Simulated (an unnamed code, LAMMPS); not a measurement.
**Glassy 65SiO2-8Al2O3-28SrO (mol %) (115 atoms): from LDA to hybrid functionals**

What does exact exchange change in glassy 65SiO2-8Al2O3-28SrO (mol %) (115 atoms)?

Program: the unnamed code. Level of theory: Kohn-Sham DFT, PBE, PAW (set soft_2), plane waves. Results are calculated unless marked as measured.

This is a report of a sequence of runs, with most program output left out.

### Step 1. The structure

The cell holds 115 atoms: 26 Si, 6 Al, 11 Sr and 72 O. Cell: a = 11.766 Å, b = 11.766 Å, c = 11.766 Å, α = 90.0°, β = 90.0°, γ = 90.0°. 115 atoms (26 Si, 6 Al, 11 Sr, 72 O) placed at random at 2.97 g/cm³, melted at 4000 K for 10 ps at fixed volume with the Morse and Coulomb pair potential with partial charges (Pedone, Malavasi, Menziani, Cormack and Segre, J. Phys. Chem. B 110, 11780 (2006)). Quenched from 4000 K to 300 K at 20 K/ps and fixed volume, held 10 ps at zero pressure.

What the set-up can't give: The quench rate of 20 K/ps far exceeds what a furnace or splat quench reaches, so expect more defects and frozen-in strain than in a real sample. The starting topology of bonds comes from the classical model, and needn't be the one that DFT or experiment would give. Only the Γ point is sampled, in a cell whose shortest periodic width is 12 Å.

### Step 2. The classical run that made the cell

A classical potential makes the cell, at a small fraction of what the same run would cost in DFT.

This step: classical MD, Morse and Coulomb pair potential with partial charges (Pedone, Malavasi, Menziani, Cormack and Segre, J. Phys. Chem. B 110, 11780 (2006)) (LAMMPS 22 Jul 2025 - Update 4).

Contents of in.lmp:

```
# melt-quench of Si26Al6Sr11O72
units metal
atom_style charge
boundary p p p
region box block 0 11.8932 0 11.8932 0 11.8932
create_box 4 box
mass 1 28.0850   # Si
mass 2 26.9815   # Al
mass 3 87.6200   # Sr
mass 4 15.9990   # O
create_atoms 1 random 26 183269 NULL overlap 1.5 maxtry 2000
create_atoms 2 random 6 183276 NULL overlap 1.5 maxtry 2000
create_atoms 3 random 11 183283 NULL overlap 1.5 maxtry 2000
create_atoms 4 random 72 183290 NULL overlap 1.5 maxtry 2000
pair_style hybrid/overlay pedone 5.5 coul/long 8.0
pair_coeff * * coul/long
pair_coeff 1 4 pedone 0.340554 2.006700 2.100000 1   # Si-O
pair_coeff 2 4 pedone 0.361581 1.900442 2.164818 0.9   # Al-O
pair_coeff 3 4 pedone 0.019623 1.886000 3.328330 3   # Sr-O
pair_coeff 4 4 pedone 0.042395 1.379316 3.618701 22   # O-O
set type 1 charge 2.4
set type 2 charge 1.8
set type 3 charge 1.2
set type 4 charge -1.2
kspace_style pppm 1.0e-4
neigh_modify delay 0 every 1 check yes
thermo_style custom step time temp pe press density
thermo_modify norm yes
timestep 0.002
thermo 100
min_style cg
minimize 1e-4 1e-4 200 2000
reset_timestep 0
velocity all create 4000 183270 mom yes dist gaussian
# [... 11 lines left out ...]
fix md all nvt temp 4000 300 0.2
run 92500 post no
unfix md
thermo 1666
fix md all npt temp 300 300 0.2 iso 0 0 2
run 5000 post no
unfix md
write_dump all custom glass.dump id type xs ys zs modify sort id
```

On the command line:

```bash
lmp -in in.lmp -log none -nocite
```

### Step 3. Plane-wave single point

This run is the reference for what follows, at a cutoff of 420 eV.

Contents of input.yaml:

```yaml
crystal:
  lattice:
    - [11.76629, 0.0, 0.0]
    - [0.0, 11.76629, 0.0]
    - [0.0, 0.0, 11.76629]
  atoms:
    - { symbol: Si, position: [0.37651, 0.83976, 0.31842] }
    - { symbol: Si, position: [0.01188, 0.71958, 0.92316] }
    - { symbol: Si, position: [0.36412, 0.26615, 0.25908] }
    - { symbol: Si, position: [0.52111, 0.42807, 0.53276] }
    - { symbol: Si, position: [0.16045, 0.52939, 0.03234] }
    - { symbol: Si, position: [0.75528, 0.4067, 0.43722] }
    - { symbol: Si, position: [0.10434, 0.82244, 0.28888] }
    - { symbol: Si, position: [0.89893, 0.60576, 0.53047] }
    - { symbol: Si, position: [0.70936, 0.59684, 0.25909] }
    - { symbol: Si, position: [0.27876, 0.12718, 0.47485] }
    - { symbol: Si, position: [0.75875, 0.61961, 0.88107] }
    - { symbol: Si, position: [0.00996, 0.0632, 0.87135] }
    - { symbol: Si, position: [0.54858, 0.68073, 0.44964] }
    - { symbol: Si, position: [0.27562, 0.968, 0.86022] }
    - { symbol: Si, position: [0.28043, 0.52728, 0.27692] }
    - { symbol: Si, position: [0.72013, 0.9479, 0.23095] }
    - { symbol: Si, position: [0.47876, 0.57635, 0.12736] }
    - { symbol: Si, position: [0.07011, 0.95986, 0.52217] }
    - { symbol: Si, position: [0.6305, 0.74965, 0.70063] }
    - { symbol: Si, position: [0.28975, 0.34427, 0.59773] }
    - { symbol: Si, position: [0.16281, 0.79279, 0.70659] }
    - { symbol: Si, position: [0.95143, 0.60971, 0.26522] }
    - { symbol: Si, position: [0.01113, 0.3685, 0.17125] }
    - { symbol: Si, position: [0.50956, 0.3647, 0.97335] }
    - { symbol: Si, position: [0.67031, 0.8188, 0.0243] }
    - { symbol: Si, position: [0.67452, 0.17347, 0.72952] }
    - { symbol: Al, position: [0.77308, 0.9632, 0.83029] }
    - { symbol: Al, position: [0.40242, 0.19074, 0.7742] }
    - { symbol: Al, position: [0.16811, 0.5751, 0.53813] }
    - { symbol: Al, position: [0.41086, 0.82321, 0.04307] }
    - { symbol: Al, position: [0.66143, 0.42514, 0.76649] }
    - { symbol: Al, position: [0.9637, 0.93542, 0.09178] }
    - { symbol: Sr, position: [0.57166, 0.11806, 0.43758] }
    - { symbol: Sr, position: [0.80523, 0.91096, 0.5489] }
    - { symbol: Sr, position: [0.51676, 0.09639, 0.01952] }
    - { symbol: Sr, position: [0.18545, 0.08718, 0.14506] }
    - { symbol: Sr, position: [0.9549, 0.26211, 0.60709] }
    - { symbol: Sr, position: [0.9278, 0.13839, 0.32831] }
    - { symbol: Sr, position: [0.40525, 0.88395, 0.59199] }
    - { symbol: Sr, position: [0.83691, 0.29424, 0.94443] }
    - { symbol: Sr, position: [0.69315, 0.27945, 0.20551] }
    - { symbol: Sr, position: [0.19366, 0.28403, 0.90176] }
    - { symbol: Sr, position: [0.39218, 0.56855, 0.81133] }
    - { symbol: O, position: [0.84289, 0.31184, 0.41369] }
    - { symbol: O, position: [0.49754, 0.27585, 0.28467] }
    - { symbol: O, position: [0.8249, 0.6296, 0.19856] }
    - { symbol: O, position: [0.14335, 0.02155, 0.86605] }
    - { symbol: O, position: [0.35012, 0.06885, 0.83079] }
    - { symbol: O, position: [0.57064, 0.45499, 0.65971] }
    - { symbol: O, position: [0.99058, 0.06713, 0.01643] }
    - { symbol: O, position: [0.64747, 0.66369, 0.35926] }
    - { symbol: O, position: [0.07252, 0.62775, 0.00169] }
    - { symbol: O, position: [0.42741, 0.27258, 0.90962] }
    - { symbol: O, position: [0.77438, 0.48921, 0.87972] }
    - { symbol: O, position: [0.39944, 0.95544, 0.38485] }
    - { symbol: O, position: [0.73372, 0.29389, 0.75673] }
    - { symbol: O, position: [0.03119, 0.71682, 0.24994] }
    - { symbol: O, position: [0.91408, 0.99395, 0.80969] }
    - { symbol: O, position: [0.66257, 0.06051, 0.17858] }
    - { symbol: O, position: [0.86156, 0.9635, 0.19526] }
    - { symbol: O, position: [0.7004, 0.86279, 0.73343] }
    - { symbol: O, position: [0.23717, 0.80355, 0.31401] }
    - { symbol: O, position: [0.71805, 0.11478, 0.61695] }
    - { symbol: O, position: [0.3032, 0.2826, 0.72093] }
    - { symbol: O, position: [0.09496, 0.74184, 0.8092] }
    - { symbol: O, position: [0.46258, 0.4509, 0.06901] }
    - { symbol: O, position: [0.73084, 0.47286, 0.31977] }
    - { symbol: O, position: [0.75786, 0.89736, 0.96265] }
    - { symbol: O, position: [0.30718, 0.39131, 0.28185] }
    - { symbol: O, position: [0.02586, 0.56739, 0.55926] }
    - { symbol: O, position: [0.9818, 0.05504, 0.52177] }
    - { symbol: O, position: [0.0554, 0.87964, 0.40931] }
    - { symbol: O, position: [0.5456, 0.87082, 0.00715] }
    - { symbol: O, position: [0.07906, 0.40592, 0.05524] }
    - { symbol: O, position: [0.55554, 0.44513, 0.87593] }
    - { symbol: O, position: [0.0753, 0.26588, 0.22524] }
    - { symbol: O, position: [0.54313, 0.19443, 0.72981] }
    - { symbol: O, position: [0.08341, 0.87913, 0.62828] }
    [... 31 atom lines left out ...]
    - { symbol: O, position: [0.31338, 0.91096, 0.97432] }
    - { symbol: O, position: [0.23483, 0.49346, 0.93053] }
    - { symbol: O, position: [0.3739, 0.111, 0.57094] }
    - { symbol: O, position: [0.69031, 0.64224, 0.76196] }
    - { symbol: O, position: [0.71063, 0.95667, 0.36282] }
    - { symbol: O, position: [0.40431, 0.5837, 0.24051] }
kpoints:
  mp_grid: { grid: [1, 1, 1] }
hamiltonian:
  xc: pbe
scf:
  occupations: { method: gaussian, width: 0.05 }
output:
  forces: true
  stress: true
  populations: true
  dos:
    method: { smearing: { sigma: 0.08 } }
    de: 0.1
    projected: { site_lists: { Al: [Al], O: [O], Si: [Si], Sr: [Sr] } }
  eigenvalues: true
  write_density: true
  write_potential: true
  volumetric_format: npy
```

On the command line:

```bash
dft run input.yaml --threads 4 --pin off --max-ram 8192MiB --backend cpu --events-out ev --progress --plain --runs-dir out
```

Elapsed: 23 s, on 4 threads of Intel Xeon Platinum 8488C (Sapphire Rapids), shared host; peak memory 2.3 GiB.

Read from the output:

```yaml
free_energy: -99734.6420 eV
free_energy_per_atom: -867.2578 eV/atom
scf_cycles: 9
pressure: 4.2 GPa
r_m_s_force_component: 1.281 eV/Å
longest_force: 5.454 eV/Å
fermi_energy: 6.169 eV
spacing_of_highest_filled_and_lowest_empty_level: 3.116 eV
spilling_of_the_projection: 0.01309
```

The r.m.s. force component of 1.3 eV/Å and the pressure of 4.2 GPa set the scale for the differences below.

### Step 4. Functional HSE06

HSE06 mixes in a quarter of exact exchange at short range, which counters self-interaction, at a higher cost.

This step: Kohn-Sham DFT, HSE06, PAW (set soft_2), plane waves (unnamed code).

input.yaml, as its differences from that of step 3:

```diff
@@ -10,3 +10,3 @@
 hamiltonian:
-  xc: pbe
+  xc: hse06
 scf:
@@ -22,4 +22 @@
   eigenvalues: true
-  write_density: true
-  write_potential: true
-  volumetric_format: npy
```

Run time: 5.2 min. Hardware: 4 threads; peak memory 5.8 GiB.

The program notes that the exchange threshold is loose for the stress and the SCF threshold is loose for the stress.

Forces differ from the reference by 176 meV/Å r.m.s., 14 % of their size; the pressure by -4.2 GPa and the gap by +1.5 eV. It took 5.2 min and 16 cycles; the reference's time can't be set against it, since the two runs asked for unlike analyses.

Numbers from this run:

* free energy: -99771.9340 eV
* free energy per atom: -867.5820 eV/atom
* SCF cycles: 16
* pressure: -0.02537 GPa
* r.m.s. force component: 1.223 eV/Å
* longest force: 5.596 eV/Å
* Fermi energy: 5.756 eV
* gap (highest filled to lowest empty level): 4.645 eV
* spilling of the projection: 0.01287

Length of the force by element and coordination:

| element | coordination | atoms | mean length of the force (eV/Å) | spread | least | most |
| --- | --- | --- | --- | --- | --- | --- |
| Al | all | 6 | 2.23 | 0.890 | 0.434 | 3.21 |
| O | all | 72 | 1.66 | 0.837 | 0.224 | 4.16 |
| O | 2 | 38 | 1.46 | 0.684 | 0.224 | 3.38 |
| O | 3 | 28 | 1.79 | 0.783 | 0.784 | 3.66 |
| O | 4 | 6 | 2.30 | 1.36 | 0.472 | 4.16 |
| Si | all | 26 | 2.58 | 1.42 | 0.301 | 5.60 |
| Sr | all | 11 | 0.835 | 0.339 | 0.281 | 1.34 |
| Sr | 3 | 1 | 0.441 | 0 | 0.441 | 0.441 |
| Sr | 4 | 1 | 0.871 | 0 | 0.871 | 0.871 |
| Sr | 5 | 6 | 0.898 | 0.337 | 0.281 | 1.34 |
| Sr | 6 | 2 | 1.09 | 0.022 | 1.07 | 1.11 |
| Sr | 7 | 1 | 0.310 | 0 | 0.310 | 0.310 |

Löwdin charges by element and coordination (they lack the spilled electrons, 0.074 e an atom on average):

```csv
element,coordination,atoms,mean charge (e),spread,least,most
Al,all,6,1.37,0.0368,1.30,1.42
O,all,72,-0.913,0.0899,-1.11,-0.807
O,2,38,-0.854,0.0415,-1.00,-0.807
O,3,28,-0.961,0.0771,-1.09,-0.847
O,4,6,-1.06,0.0547,-1.11,-0.947
Si,all,26,1.77,0.0516,1.70,1.85
Sr,all,11,1.81,0.0194,1.78,1.83
Sr,3,1,1.81,0,1.81,1.81
Sr,4,1,1.83,0,1.83,1.83
Sr,5,6,1.81,0.0197,1.78,1.83
Sr,6,2,1.81,0.0225,1.78,1.83
Sr,7,1,1.83,0,1.83,1.83
```

Density of states as counts of states in windows of 1 eV (from the Fermi level), total and the larger projections:

```csv
from (eV),to (eV),total,O p,Si p
-18,-17,9.0,0.2,0.1
-17,-13,0.0,0.0,0.0
-13,-12,9.5,6.5,0.4
-12,-11,10.1,7.0,0.7
-11,-10,17.9,12.9,1.6
-10,-9,23.1,17.4,3.0
-9,-8,31.2,24.0,4.5
-8,-7,40.2,32.6,3.9
-7,-6,60.4,52.0,3.7
-6,-5,74.1,67.5,2.3
-5,-4,72.8,68.4,1.4
-4,-3,67.4,64.4,0.9
-3,-2,25.3,24.2,0.3
-2,2,0.0,0.0,0.0
2,3,2.0,0.1,0.0
3,4,11.8,0.5,0.4
4,5,22.5,1.0,1.6
```

The curve was stored every 0.100 eV, coarse against its broadening of 0.08 eV, so these counts are rough.

Between -26 and -18 eV lie 201 more states.

The levels nearest the highest filled one (over half full), pooled over k-points and spins:

```csv
level less the highest filled one (eV),occupation
-0.308,2
-0.244,2
-0.120,2
-0.107,2
-0.0192,2
0,2
4.64,0
5.40,0
5.53,0
5.74,0
6.06,0
6.10,0
```

### Step 5. Functional r2SCAN (500 eV)

The meta-GGA r2SCAN uses the kinetic energy density as well as the density and its gradient. Besides, the cutoff goes from 420 to 500 eV.

This step: Kohn-Sham DFT, r2SCAN, PAW (set soft_2), plane waves (unnamed code).

input.yaml, as its differences from that of step 4:

```diff
@@ -10,3 +10,3 @@
 hamiltonian:
-  xc: hse06
+  xc: r2scan
 scf:
```

Elapsed: 48 s, on 4 threads; peak memory 4.8 GiB; 3 min of CPU time.

Forces differ from the reference by 147 meV/Å r.m.s., 11 % of their size; the pressure by -4.3 GPa and the gap by +0.50 eV. It took 48 s and 10 cycles; the reference's time can't be set against it, since the two runs asked for unlike analyses.

### Step 6. Functional LDA

LDA has no gradient correction and tends to overbind.

This step: Kohn-Sham DFT, LDA, PAW (set soft_2), plane waves (unnamed code).

input.yaml, as its differences from that of step 5:

```diff
@@ -10,3 +10,3 @@
 hamiltonian:
-  xc: r2scan
+  xc: lda
 scf:
```

Wall time 20 s (4 threads); peak memory 2.2 GiB; 73 s of CPU time.

Forces differ from the reference by 160 meV/Å r.m.s., 13 % of their size; the pressure by -6.9 GPa and the gap by -0.20 eV.

### Step 7. Functional PBE0

PBE0 mixes in a quarter of exact exchange at all ranges.

This step: Kohn-Sham DFT, PBE0, PAW (set soft_2), plane waves (unnamed code).

input.yaml, as its differences from that of step 6:

```diff
@@ -10,3 +10,3 @@
 hamiltonian:
-  xc: lda
+  xc: pbe0
 scf:
```

Elapsed: 5.4 min, on 4 threads; peak memory 5.8 GiB; 20 min of CPU time.

Forces differ from the reference by 179 meV/Å r.m.s., 14 % of their size; the pressure by -4.3 GPa and the gap by +2.3 eV. It took 5.4 min and 17 cycles; the reference's time can't be set against it, since the two runs asked for unlike analyses.

### Step 8. Functional PBEsol

PBEsol restores the gradient expansion of exchange for slowly varying densities and usually gives shorter bonds in solids than PBE.

This step: Kohn-Sham DFT, PBEsol, PAW (set soft_2), plane waves (unnamed code).

input.yaml, as its differences from that of step 7:

```diff
@@ -10,3 +10,3 @@
 hamiltonian:
-  xc: pbe0
+  xc: pbesol
 scf:
```

Elapsed: 21 s, on 4 threads; peak memory 2.3 GiB; 79 s of CPU time.

Forces differ from the reference by 50 meV/Å r.m.s., 3.9 % of their size; the pressure by -2.9 GPa and the gap by -0.067 eV.

### Step 9. A changed input

The input is spoilt on purpose; the run shows how that looks.

This step: Kohn-Sham DFT, gga, PAW (set soft_2), plane waves (unnamed code).

input.yaml, the sections that differ from step 8:

```yaml
hamiltonian:
  xc: gga
scf:
  occupations: { method: gaussian, width: 0.05 }
  max_iter: 75
output:
  forces: true
# crystal, kpoints: as in step 8
```

Elapsed: 0.03 s, on 4 threads; peak memory 0.028 GiB.

The run ended with an error.

The program's message: “Error: YAML parse error: error: line 125 column 7: hamiltonian.xc: unknown variant `gga`, expected one of `lda`, `lda-pw`, `pw92`, `pbe`, `pbesol`, `rpbe`, `revpbe`, `blyp`, `pbe0`, `revpbe0`, `b3lyp` …”

The fault in the input: an unknown functional (hamiltonian.xc = "gga"). The fix is to type the functional by a name that the program lists.

### Step 10. With basis.ecutrho_ratio = 8

Changed here: basis.ecutrho_ratio = 8.

This step: Kohn-Sham DFT, PBE, PAW (set soft_2), plane waves (unnamed code).

input.yaml, the sections that differ from step 9:

```yaml
hamiltonian:
  xc: pbe
scf:
  occupations: { method: gaussian, width: 0.05 }
output:
  forces: true
  stress: true
  populations: true
  dos:
    method: { smearing: { sigma: 0.15 } }
    de: 0.1
    projected: { site_lists: { Al: [Al], O: [O], Si: [Si], Sr: [Sr] } }
  eigenvalues: true
basis:
  ecutrho_ratio: 8
# crystal, kpoints: as in step 9
```

Run time: 24 s. Hardware: 4 threads; peak memory 3.3 GiB.

Forces differ from the reference by 0.009 meV/Å r.m.s., 7.0e-4 % of their size.

### Step 11. The ladder side by side

Differences are against the plane-wave reference (Kohn-Sham DFT, PBE, PAW (set soft_2), plane waves), whose r.m.s. force component is 1.28 eV/Å. Energies are set beside the reference only for runs with its functional, potentials and electron count. Times are for 4 threads of Intel Xeon Platinum 8488C (Sapphire Rapids), shared host. The reference's time includes grids, which some other runs skip.

```
                       run  Δ force, r.m.s. (meV/Å)  share of r.m.s. force (%)  Δ energy (meV/atom)  Δ pressure (GPa)  Δ gap (eV)  cycles     time  host memory (GiB)
                 reference                        -                          -                    -                 -           -       9     23 s                2.3
          functional HSE06                      176                       13.8                    -             -4.23        1.53      16  5.2 min                5.8
functional r2SCAN (500 eV)                      147                       11.5                    -             -4.26       0.502      10     48 s                4.8
            functional LDA                      160                       12.5                    -             -6.91      -0.204      10     20 s                2.2
           functional PBE0                      179                       14.0                    -             -4.33        2.29      17  5.4 min                5.8
         functional PBEsol                     50.1                       3.92                    -             -2.90     -0.0673      10     21 s                2.3
   basis.ecutrho_ratio = 8                    0.009                     7.0e-4              -0.0031                 0           0       9     24 s                3.3
```

[end of part 1 of 2]

[Logs are printed without paths, hosts, clocks, repeated set-up lines and the standing remarks that a program may print on its own settings, such as how far it seeks lower states.]

[Hosts, paths, dates, database ids (printed as entryN), source tags and the programs' standing remarks are cut or masked in the printed files.]
